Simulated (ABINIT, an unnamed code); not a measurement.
**A GW run on Sr2GaSbO6 (I4/m) in ABINIT, with inputs changed**

What do changed inputs do to GW on Sr2GaSbO6 (I4/m)?

Method: LDA and many-body steps on it, plane waves, in ABINIT 10.8.3.

## 1. The structure

It takes space group I4/m (No. 87, tetragonal). The conventional cell has a = 5.595 Å, b = 5.595 Å, c = 8.106 Å, α = 90.00°, β = 90.00°, γ = 90.00°. Nearest to Sr lie 12 O at 2.61 to 3.07 Å. Nearest to Ga lie 6 O at 2.00 to 2.04 Å. Sb has 6 O at 2.01 Å nearest. Nearest to O lie 1 Ga at 2.00 Å and 1 Sb at 2.01 Å and 4 Sr at 2.61 to 3.07 Å. Nearest to O lie 1 Sb at 2.01 Å and 1 Ga at 2.04 Å and 4 Sr at 2.80 Å. Farther neighbours and most contacts between anions are not listed.

The cell and positions are those that the Materials Project relaxed with its own functionals (PBE, PBE+U or r2SCAN), kept fixed. Spin-orbit coupling is left out unless a step names it.

## 2. Screening, 2×2×2 mesh, 134 bands, screening to 114.3 eV

This step: ABINIT 10.8.3; RPA screening on LDA, plane waves, norm-conserving pseudopotentials.

The RPA dielectric matrix is built and inverted for each q.

File run.abi:

```
acell 3*1.0 Angstrom
rprim 
  -2.797294000000 2.797294000000 4.052986000000
  2.797294000000 -2.797294000000 4.052986000000
  2.797294000000 2.797294000000 -4.052986000000
ntypat 4
znucl 38 31 51 8
natom 10
typat 1 1 2 3 4 4 4 4 4 4
xred 
  0.750000000000 0.250000000000 0.500000000000
  0.250000000000 0.750000000000 0.500000000000
  0.000000000000 0.000000000000 0.000000000000
  0.500000000000 0.500000000000 0.000000000000
  0.791948000000 0.708613000000 0.500561000000
  0.291387000000 0.791948000000 0.083333333333
  0.708613000000 0.208052000000 0.916666666667
  0.208052000000 0.291387000000 0.499439000000
  0.747908000000 0.747908000000 0.000000000000
  0.252092000000 0.252092000000 0.000000000000
pp_dirpath "pseudos"
pseudos "Sr.upf, Ga.upf, Sb.upf, O.upf"
ecut 45
ngkpt 2 2 2
nshiftk 1
shiftk 0 0 0
kptopt 1
chksymbreak 0
istwfk *1
occopt 1
irdwfk 1
optdriver 3
nband 134
ecuteps 4.2
inclvkb 2
awtr 1
symchi 1
indata_prefix "in"
outdata_prefix "out"
tmpdata_prefix "tmp"
```

Launch:

```console
$ OMP_NUM_THREADS=1 mpirun -n 16 abinit run.abi > log
```

Output:

```text
.Version 10.8.3 of ABINIT. v10.8.2 released Aug 2026.

 Symmetries : space group I4/m (# 87); Bravais tI (body-center tetrag.)
[... echo of the input left out ...]
== DATASET  1 ==================================================================
-   mpi_nproc: 16, omp_nthreads: 1 (-1 if OMP is not activated)

--- !DatasetInfo
iteration_state: {dtset: 1, }
dimensions: {natom: 10, nkpt: 4, mband: 134, nsppol: 1, nspinor: 1, nspden: 1, mpw: 12386, }
cutoff_energies: {ecut:  45.0, pawecutdg:  -1.0, }
electrons: {nelect:   1.00000000E+02, charge:   0.00000000E+00, occopt:   1.00000000E+00, tsmear:   1.00000000E-02, }

 SCREENING: Calculation of the susceptibility and dielectric matrices

 Based on a program developped by R.W. Godby, V. Olevano, G. Onida, and L. Reining.
 Incorporated in ABINIT by V. Olevano, G.-M. Rignanese, and M. Torrent.
.Using double precision arithmetic ; gwpc =  8

[... cell and pseudopotentials left out ...]
--------------------------------------------------------------------------------

 ==== K-mesh for the wavefunctions ====
 Number of points in the irreducible wedge :     4
[... list of points left out ...]
 Together with  8 symmetry operations and time-reversal symmetry
 yields     8 points in the full Brillouin Zone.

 ==== Q-mesh for the screening function ====
 Number of points in the irreducible wedge :     4
[... list of points left out ...]
 Together with  8 symmetry operations and time-reversal symmetry
 yields     8 points in the full Brillouin Zone.

 setmesh: FFT mesh size selected  =    72x   72x   72
          total number of points  =       373248

 vcoul_init : cutoff-mode = AUXILIARY_FUNCTION
 q-points for optical limit:   1
     1)      0.000010    0.000020    0.000030

- screening: taking advantage of time-reversal symmetry
- Maximum band index for partially occupied states nbvw = 50
- Remaining bands to be divided among processors   nbcw = 84
- Number of bands treated by each node ~5

 Number of electrons calculated from density =  100.0000; Expected =  100.0000
 average of density, n =  0.116813
 r_s =    1.2690
 omega_plasma =   32.9687 [eV]

 calculating chi0 at frequencies [eV] :
  1    0.000000E+00    0.000000E+00
  2    0.000000E+00    3.296869E+01

--------------------------------------------------------------------------------
  q-point number  1        q = ( 0.000000, 0.000000, 0.000000) [r.l.u.]
--------------------------------------------------------------------------------
[... chi0 elements left out ...]
 For q-point:  0.000010 0.000020 0.000030
  dielectric constant =   6.1306
  dielectric constant without local fields =   6.6714

  Average fulfillment of the sum rule on Im[epsilon] for q-point    1 :     35.90  [%]
[... wings left out ...]
  q-point number  2        q = ( 0.500000, 0.000000, 0.000000) [r.l.u.]
--------------------------------------------------------------------------------
[... chi0 elements left out ...]
  Average fulfillment of the sum rule on Im[epsilon] for q-point    2 :     41.58  [%]

 [... 2 further q-points ...]
```

The job ended after 88 s (16 MPI ranks of Arm Neoverse V1, shared host; peak memory 24 GiB).

Numbers from this step:

```
ε∞ with local fields, on this mesh, along the program's q direction : 6.131
the same without local fields                                       : 6.671
plasma frequency                                                    : 32.97 eV
plane waves in the screening matrix                                 : 339
```

Local fields lower ε∞ by 8 %. On a Γ-centred mesh this coarse the value itself is usually too large, while a short band sum pulls it down.

## 3. Base

The self-energy is evaluated for the states that the input lists, and the levels follow from it, in one-shot runs by the linearised quasiparticle equation.

This step: G0W0 on LDA, plane waves, norm-conserving pseudopotentials.

run.abi: that of step 2 with these lines changed.

```diff
@@ -31,8 +31,15 @@
 irdwfk 1
-optdriver 3
+optdriver 4
 nband 134
+gwcalctyp 0
+ecutsigx 45
+symsigma 1
+nkptgw 1
+kptgw 
+  0.0000000000 0.0000000000 0.0000000000
+bdgw 
+  49 52
 ecuteps 4.2
-inclvkb 2
-awtr 1
-symchi 1
+irdscr 1
+ppmodel 1
 indata_prefix "in"
```

Output:

```text
.Version 10.8.3 of ABINIT. v10.8.2 released Aug 2026.

 Symmetries : space group I4/m (# 87); Bravais tI (body-center tetrag.)
[... echo of the input left out ...]
== DATASET  1 ==================================================================
-   mpi_nproc: 16, omp_nthreads: 1 (-1 if OMP is not activated)

--- !DatasetInfo
iteration_state: {dtset: 1, }
dimensions: {natom: 10, nkpt: 4, mband: 134, nsppol: 1, nspinor: 1, nspden: 1, mpw: 12386, }
cutoff_energies: {ecut:  45.0, pawecutdg:  -1.0, }
electrons: {nelect:   1.00000000E+02, charge:   0.00000000E+00, occopt:   1.00000000E+00, tsmear:   1.00000000E-02, }

 SIGMA: Calculation of the GW corrections

 Based on a program developped by R.W. Godby, V. Olevano, G. Onida, and L. Reining.
 Incorporated in ABINIT by V. Olevano, G.-M. Rignanese, and M. Torrent.
.Using double precision arithmetic ; gwpc =  8

[... cell and pseudopotentials left out ...]
--------------------------------------------------------------------------------

 ==== K-mesh for the wavefunctions ====
 Number of points in the irreducible wedge :     4
[... list of points left out ...]
 Together with  8 symmetry operations and time-reversal symmetry
 yields     8 points in the full Brillouin Zone.

 ==== Q-mesh for screening function ====
 Number of points in the irreducible wedge :     4
[... list of points left out ...]
 Together with  8 symmetry operations and time-reversal symmetry
 yields     8 points in the full Brillouin Zone.

 vcoul_init : cutoff-mode = AUXILIARY_FUNCTION
 q-points for optical limit:   1
     1)      0.000010    0.000020    0.000030
 setmesh: FFT mesh size selected  =   120x  120x  120
          total number of points  =      1728000

 Number of electrons calculated from density =  100.0000; Expected =  100.0000
 average of density, n =  0.116813
 r_s =    1.2690
 omega_plasma =   32.9687 [eV]

 === KS Band Gaps ===
  >>>> For spin  1
   Minimum direct gap =   1.1864 [eV], located at k-point      :   0.0000  0.0000  0.0000
   Fundamental gap    =   1.1864 [eV], Top of valence bands at :   0.0000  0.0000  0.0000
                                       Bottom of conduction at :   0.0000  0.0000  0.0000
 SIGMA fundamental parameters:
 PLASMON POLE MODEL  1
 number of plane-waves for SigmaX                12327
 number of plane-waves for SigmaC and W            339
 number of plane-waves for wavefunctions         12327
 number of bands                                   134
 number of independent spin polarizations            1
 number of spinorial components                      1
 number of k-points in IBZ                           4
 number of q-points in IBZ                           4
 number of symmetry operations                       8
 number of k-points in BZ                            8
 number of q-points in BZ                            8
 number of frequencies for dSigma/dE                 9
 frequency step for dSigma/dE [eV]                0.25
 number of omega for Sigma on real axis              0
 max omega for Sigma on real axis  [eV]           0.00
 zcut for avoiding poles [eV]                     0.10

 EPSILON^-1 parameters (SCR file):
 dimension of the eps^-1 matrix on file            339
 dimension of the eps^-1 matrix used               339
 number of plane-waves for wavefunctions         12327
 number of bands                                   134
 number of q-points in IBZ                           4
 number of frequencies                               2
 number of real frequencies                          1
 number of imag frequencies                          1

 matrix elements of self-energy operator (all in [eV])

 Perturbative Calculation

--- !SelfEnergy_ee
iteration_state: {dtset: 1, }
kpoint     : [   0.000,    0.000,    0.000, ]
spin       : 1
KS_gap     :    1.186
QP_gap     :    2.832
Delta_QP_KS:    1.646
data: !SigmaeeData |
     Band     E0 <VxcDFT>   SigX SigC(E0)      Z dSigC/dE  Sig(E)    E-E0       E
       49   6.228 -19.734 -24.837   5.219   0.787  -0.270 -19.643   0.092   6.320
       50   6.228 -19.734 -24.837   5.219   0.787  -0.270 -19.643   0.092   6.320
       51   7.415 -18.274 -14.808  -1.348   0.820  -0.219 -16.536   1.738   9.152
       52  11.651 -10.837  -5.300  -3.430   0.863  -0.158  -9.018   1.819  13.470

== END DATASET(S) ==============================================================
================================================================================

 -outvars: echo values of variables after computation  --------
           etotal      0.0000000000E+00
            nband         134
             nkpt           4
          spgroup          87
 [... the other variables as echoed above ...]

 Calculation completed.
```

Elapsed: 12 s, on 16 MPI ranks; peak memory 12 GiB; 3.1 min of CPU time.

This step gave:

```
G0W0 gap on the points computed              : 2.832 eV
starting gap on the mesh                     : 1.186 eV
k of the valence top                         : 0, 0, 0
k of the conduction bottom                   : 0, 0, 0
Z at the valence top                         : 0.787
Z at the conduction bottom                   : 0.82
least direct G0W0 gap on the computed points : 2.832 eV
```

The gap on the mesh goes from 1.19 eV to 2.83 eV, a correction of +1.65 eV.

## 4. Smaller part of the screening matrix

run.abi: that of step 3 with these lines changed.

```diff
@@ -41,3 +41,3 @@
   49 52
-ecuteps 4.2
+ecuteps 2.1
 irdscr 1
```

Output:

```text
.Version 10.8.3 of ABINIT. v10.8.2 released Aug 2026.

 Symmetries : space group I4/m (# 87); Bravais tI (body-center tetrag.)
[... echo of the input left out ...]
== DATASET  1 ==================================================================
-   mpi_nproc: 16, omp_nthreads: 1 (-1 if OMP is not activated)

--- !DatasetInfo
iteration_state: {dtset: 1, }
dimensions: {natom: 10, nkpt: 4, mband: 134, nsppol: 1, nspinor: 1, nspden: 1, mpw: 12386, }
cutoff_energies: {ecut:  45.0, pawecutdg:  -1.0, }
electrons: {nelect:   1.00000000E+02, charge:   0.00000000E+00, occopt:   1.00000000E+00, tsmear:   1.00000000E-02, }

 SIGMA: Calculation of the GW corrections

 Based on a program developped by R.W. Godby, V. Olevano, G. Onida, and L. Reining.
 Incorporated in ABINIT by V. Olevano, G.-M. Rignanese, and M. Torrent.
.Using double precision arithmetic ; gwpc =  8

[... cell and pseudopotentials left out ...]
--------------------------------------------------------------------------------

 ==== K-mesh for the wavefunctions ====
 Number of points in the irreducible wedge :     4
[... list of points left out ...]
 Together with  8 symmetry operations and time-reversal symmetry
 yields     8 points in the full Brillouin Zone.

 ==== Q-mesh for screening function ====
 Number of points in the irreducible wedge :     4
[... list of points left out ...]
 Together with  8 symmetry operations and time-reversal symmetry
 yields     8 points in the full Brillouin Zone.

 vcoul_init : cutoff-mode = AUXILIARY_FUNCTION
 q-points for optical limit:   1
     1)      0.000010    0.000020    0.000030
 setmesh: FFT mesh size selected  =   120x  120x  120
          total number of points  =      1728000

 Number of electrons calculated from density =  100.0000; Expected =  100.0000
[...]
number of k-points in IBZ                           4
 number of q-points in IBZ                           4
 number of symmetry operations                       8
 number of k-points in BZ                            8
 number of q-points in BZ                            8
 number of frequencies for dSigma/dE                 9
 frequency step for dSigma/dE [eV]                0.25
 number of omega for Sigma on real axis              0
 max omega for Sigma on real axis  [eV]           0.00
 zcut for avoiding poles [eV]                     0.10

 EPSILON^-1 parameters (SCR file):
 dimension of the eps^-1 matrix on file            339
 dimension of the eps^-1 matrix used               121
 number of plane-waves for wavefunctions         12327
 number of bands                                   134
 number of q-points in IBZ                           4
 number of frequencies                               2
 number of real frequencies                          1
 number of imag frequencies                          1

 matrix elements of self-energy operator (all in [eV])

 Perturbative Calculation

--- !SelfEnergy_ee
iteration_state: {dtset: 1, }
kpoint     : [   0.000,    0.000,    0.000, ]
spin       : 1
KS_gap     :    1.186
QP_gap     :    3.012
Delta_QP_KS:    1.825
data: !SigmaeeData |
     Band     E0 <VxcDFT>   SigX SigC(E0)      Z dSigC/dE  Sig(E)    E-E0       E
       49   6.228 -19.734 -24.837   4.734   0.808  -0.237 -20.032  -0.298   5.930
       50   6.228 -19.734 -24.837   4.734   0.808  -0.237 -20.032  -0.298   5.930
       51   7.415 -18.274 -14.808  -1.636   0.835  -0.198 -16.746   1.528   8.942
       52  11.651 -10.837  -5.300  -3.515   0.865  -0.156  -9.087   1.749  13.401

== END DATASET(S) ==============================================================
================================================================================

 -outvars: echo values of variables after computation  --------
           etotal      0.0000000000E+00
            nband         134
             nkpt           4
          spgroup          87
 [... the other variables as echoed above ...]

 Calculation completed.
```

Elapsed: 10 s, on 16 MPI ranks; peak memory 11 GiB; 2.8 min of CPU time.

This step gave:

```yaml
g0w0_gap_on_the_points_computed: 3.012 eV
starting_gap_on_the_mesh: 1.186 eV
k_of_the_valence_top: 0, 0, 0
k_of_the_conduction_bottom: 0, 0, 0
z_at_the_valence_top: 0.808
z_at_the_conduction_bottom: 0.835
least_direct_g0w0_gap_on_the_computed_points: 3.012 eV
```

## 5. Exchange cutoff of one hartree

run.abi: that of step 4 with these lines changed.

```diff
@@ -34,3 +34,3 @@
 gwcalctyp 0
-ecutsigx 45
+ecutsigx 1
 symsigma 1
@@ -41,3 +41,3 @@
   49 52
-ecuteps 2.1
+ecuteps 4.2
 irdscr 1
```

Output:

```text
.Version 10.8.3 of ABINIT. v10.8.2 released Aug 2026.

 Symmetries : space group I4/m (# 87); Bravais tI (body-center tetrag.)
[... echo of the input left out ...]
== DATASET  1 ==================================================================
-   mpi_nproc: 16, omp_nthreads: 1 (-1 if OMP is not activated)

--- !DatasetInfo
iteration_state: {dtset: 1, }
dimensions: {natom: 10, nkpt: 4, mband: 134, nsppol: 1, nspinor: 1, nspden: 1, mpw: 12386, }
cutoff_energies: {ecut:  45.0, pawecutdg:  -1.0, }
electrons: {nelect:   1.00000000E+02, charge:   0.00000000E+00, occopt:   1.00000000E+00, tsmear:   1.00000000E-02, }

 SIGMA: Calculation of the GW corrections

 Based on a program developped by R.W. Godby, V. Olevano, G. Onida, and L. Reining.
 Incorporated in ABINIT by V. Olevano, G.-M. Rignanese, and M. Torrent.
.Using double precision arithmetic ; gwpc =  8

[... cell and pseudopotentials left out ...]
--------------------------------------------------------------------------------

 ==== K-mesh for the wavefunctions ====
 Number of points in the irreducible wedge :     4
[... list of points left out ...]
 Together with  8 symmetry operations and time-reversal symmetry
 yields     8 points in the full Brillouin Zone.

 ==== Q-mesh for screening function ====
 Number of points in the irreducible wedge :     4
[... list of points left out ...]
 Together with  8 symmetry operations and time-reversal symmetry
 yields     8 points in the full Brillouin Zone.

 vcoul_init : cutoff-mode = AUXILIARY_FUNCTION
 q-points for optical limit:   1
     1)      0.000010    0.000020    0.000030
 setmesh: FFT mesh size selected  =    72x   72x   72
          total number of points  =       373248

 Number of electrons calculated from density =  100.0000; Expected =  100.0000
[...]
number of k-points in IBZ                           4
 number of q-points in IBZ                           4
 number of symmetry operations                       8
 number of k-points in BZ                            8
 number of q-points in BZ                            8
 number of frequencies for dSigma/dE                 9
 frequency step for dSigma/dE [eV]                0.25
 number of omega for Sigma on real axis              0
 max omega for Sigma on real axis  [eV]           0.00
 zcut for avoiding poles [eV]                     0.10

 EPSILON^-1 parameters (SCR file):
 dimension of the eps^-1 matrix on file            339
 dimension of the eps^-1 matrix used                51
 number of plane-waves for wavefunctions         12327
 number of bands                                   134
 number of q-points in IBZ                           4
 number of frequencies                               2
 number of real frequencies                          1
 number of imag frequencies                          1

 matrix elements of self-energy operator (all in [eV])

 Perturbative Calculation

--- !SelfEnergy_ee
iteration_state: {dtset: 1, }
kpoint     : [   0.000,    0.000,    0.000, ]
spin       : 1
KS_gap     :    1.186
QP_gap     :    2.815
Delta_QP_KS:    1.628
data: !SigmaeeData |
     Band     E0 <VxcDFT>   SigX SigC(E0)      Z dSigC/dE  Sig(E)    E-E0       E
       49   6.228 -19.734 -16.661   4.108   0.833  -0.200 -13.749   5.985  12.214
       50   6.228 -19.734 -16.661   4.108   0.833  -0.200 -13.749   5.985  12.214
       51   7.415 -18.274  -7.468  -1.851   0.850  -0.176 -10.660   7.614  15.028
       52  11.651 -10.837  -3.087  -3.559   0.868  -0.152  -7.197   3.639  15.291

== END DATASET(S) ==============================================================
================================================================================

 -outvars: echo values of variables after computation  --------
           etotal      0.0000000000E+00
            nband         134
             nkpt           4
          spgroup          87
 [... the other variables as echoed above ...]

 Calculation completed.
```

Run time: 7 s. Hardware: 16 MPI ranks; peak memory 4.6 GiB.

The run ended normally, though the input holds a fault or crude settings.

The fault put into this input: exchange cutoff of one hartree. It printed a gap of 2.81 eV, an artefact of the input.

## 6. The runs together

Times are wall times on 16 MPI ranks of Arm Neoverse V1, shared host, good to a factor of about two. A run's time includes the screening step that it read.

```csv
run,mesh,bands,screening cutoff (eV),DFT gap (eV),gap on the mesh (eV),direct (eV),ε∞ used,time
base,2×2×2,134,114.3,1.186,2.832,2.832,6.13,100 s
smaller part of the screening matrix,2×2×2,134,57.1,1.186,3.012,3.012,6.13,98 s
```

## 7. What came out

```
base                                 : 2.832 eV
smaller part of the screening matrix : 3.012 eV
known limits                         : not at the basis limit; no spin-orbit coupling; coarse k mesh
```

Smaller part of the screening matrix: +0.180 eV against base (keys changed: ecuteps). Bands and cutoff are finite, so the gap is not at the basis limit. The miss can reach some tenths of an eV and take either sign; the mesh is an error of its own. In the G0W0 runs levels were corrected at 1 k point alone, so a gap called «on the mesh» is the least over those, and an edge elsewhere would be missed. The 2×2×2 mesh is coarse for this cell, which bears on the long-range parts of exchange and screening. The many-body steps are scalar-relativistic: spin-orbit coupling is not in them.

[Paths, hosts, dates, memory and timing lines, banners, echoed tables and standing remarks are left out of the program output.]

[Logs are printed without paths, hosts, clocks, repeated set-up lines and the standing remarks that a program may print on its own settings, such as how far it seeks lower states.]

[Runs of the session that timed out or met a known fault of the program may be left out.]

[Hosts, paths, dates, database ids (printed as entryN), source tags and the programs' standing remarks are cut or masked in the printed files.]

[G0W0 gaps are taken among the corrected bands and points alone; a level outside them can change the order at an edge.]

[Where the unnamed code stands beside ABINIT at settings called matched, ABINIT's density can come from a denser mesh and the files from another edition; pairs whose starting gaps differed by over 0.03 eV were left out, so agreement reads better than it is.]
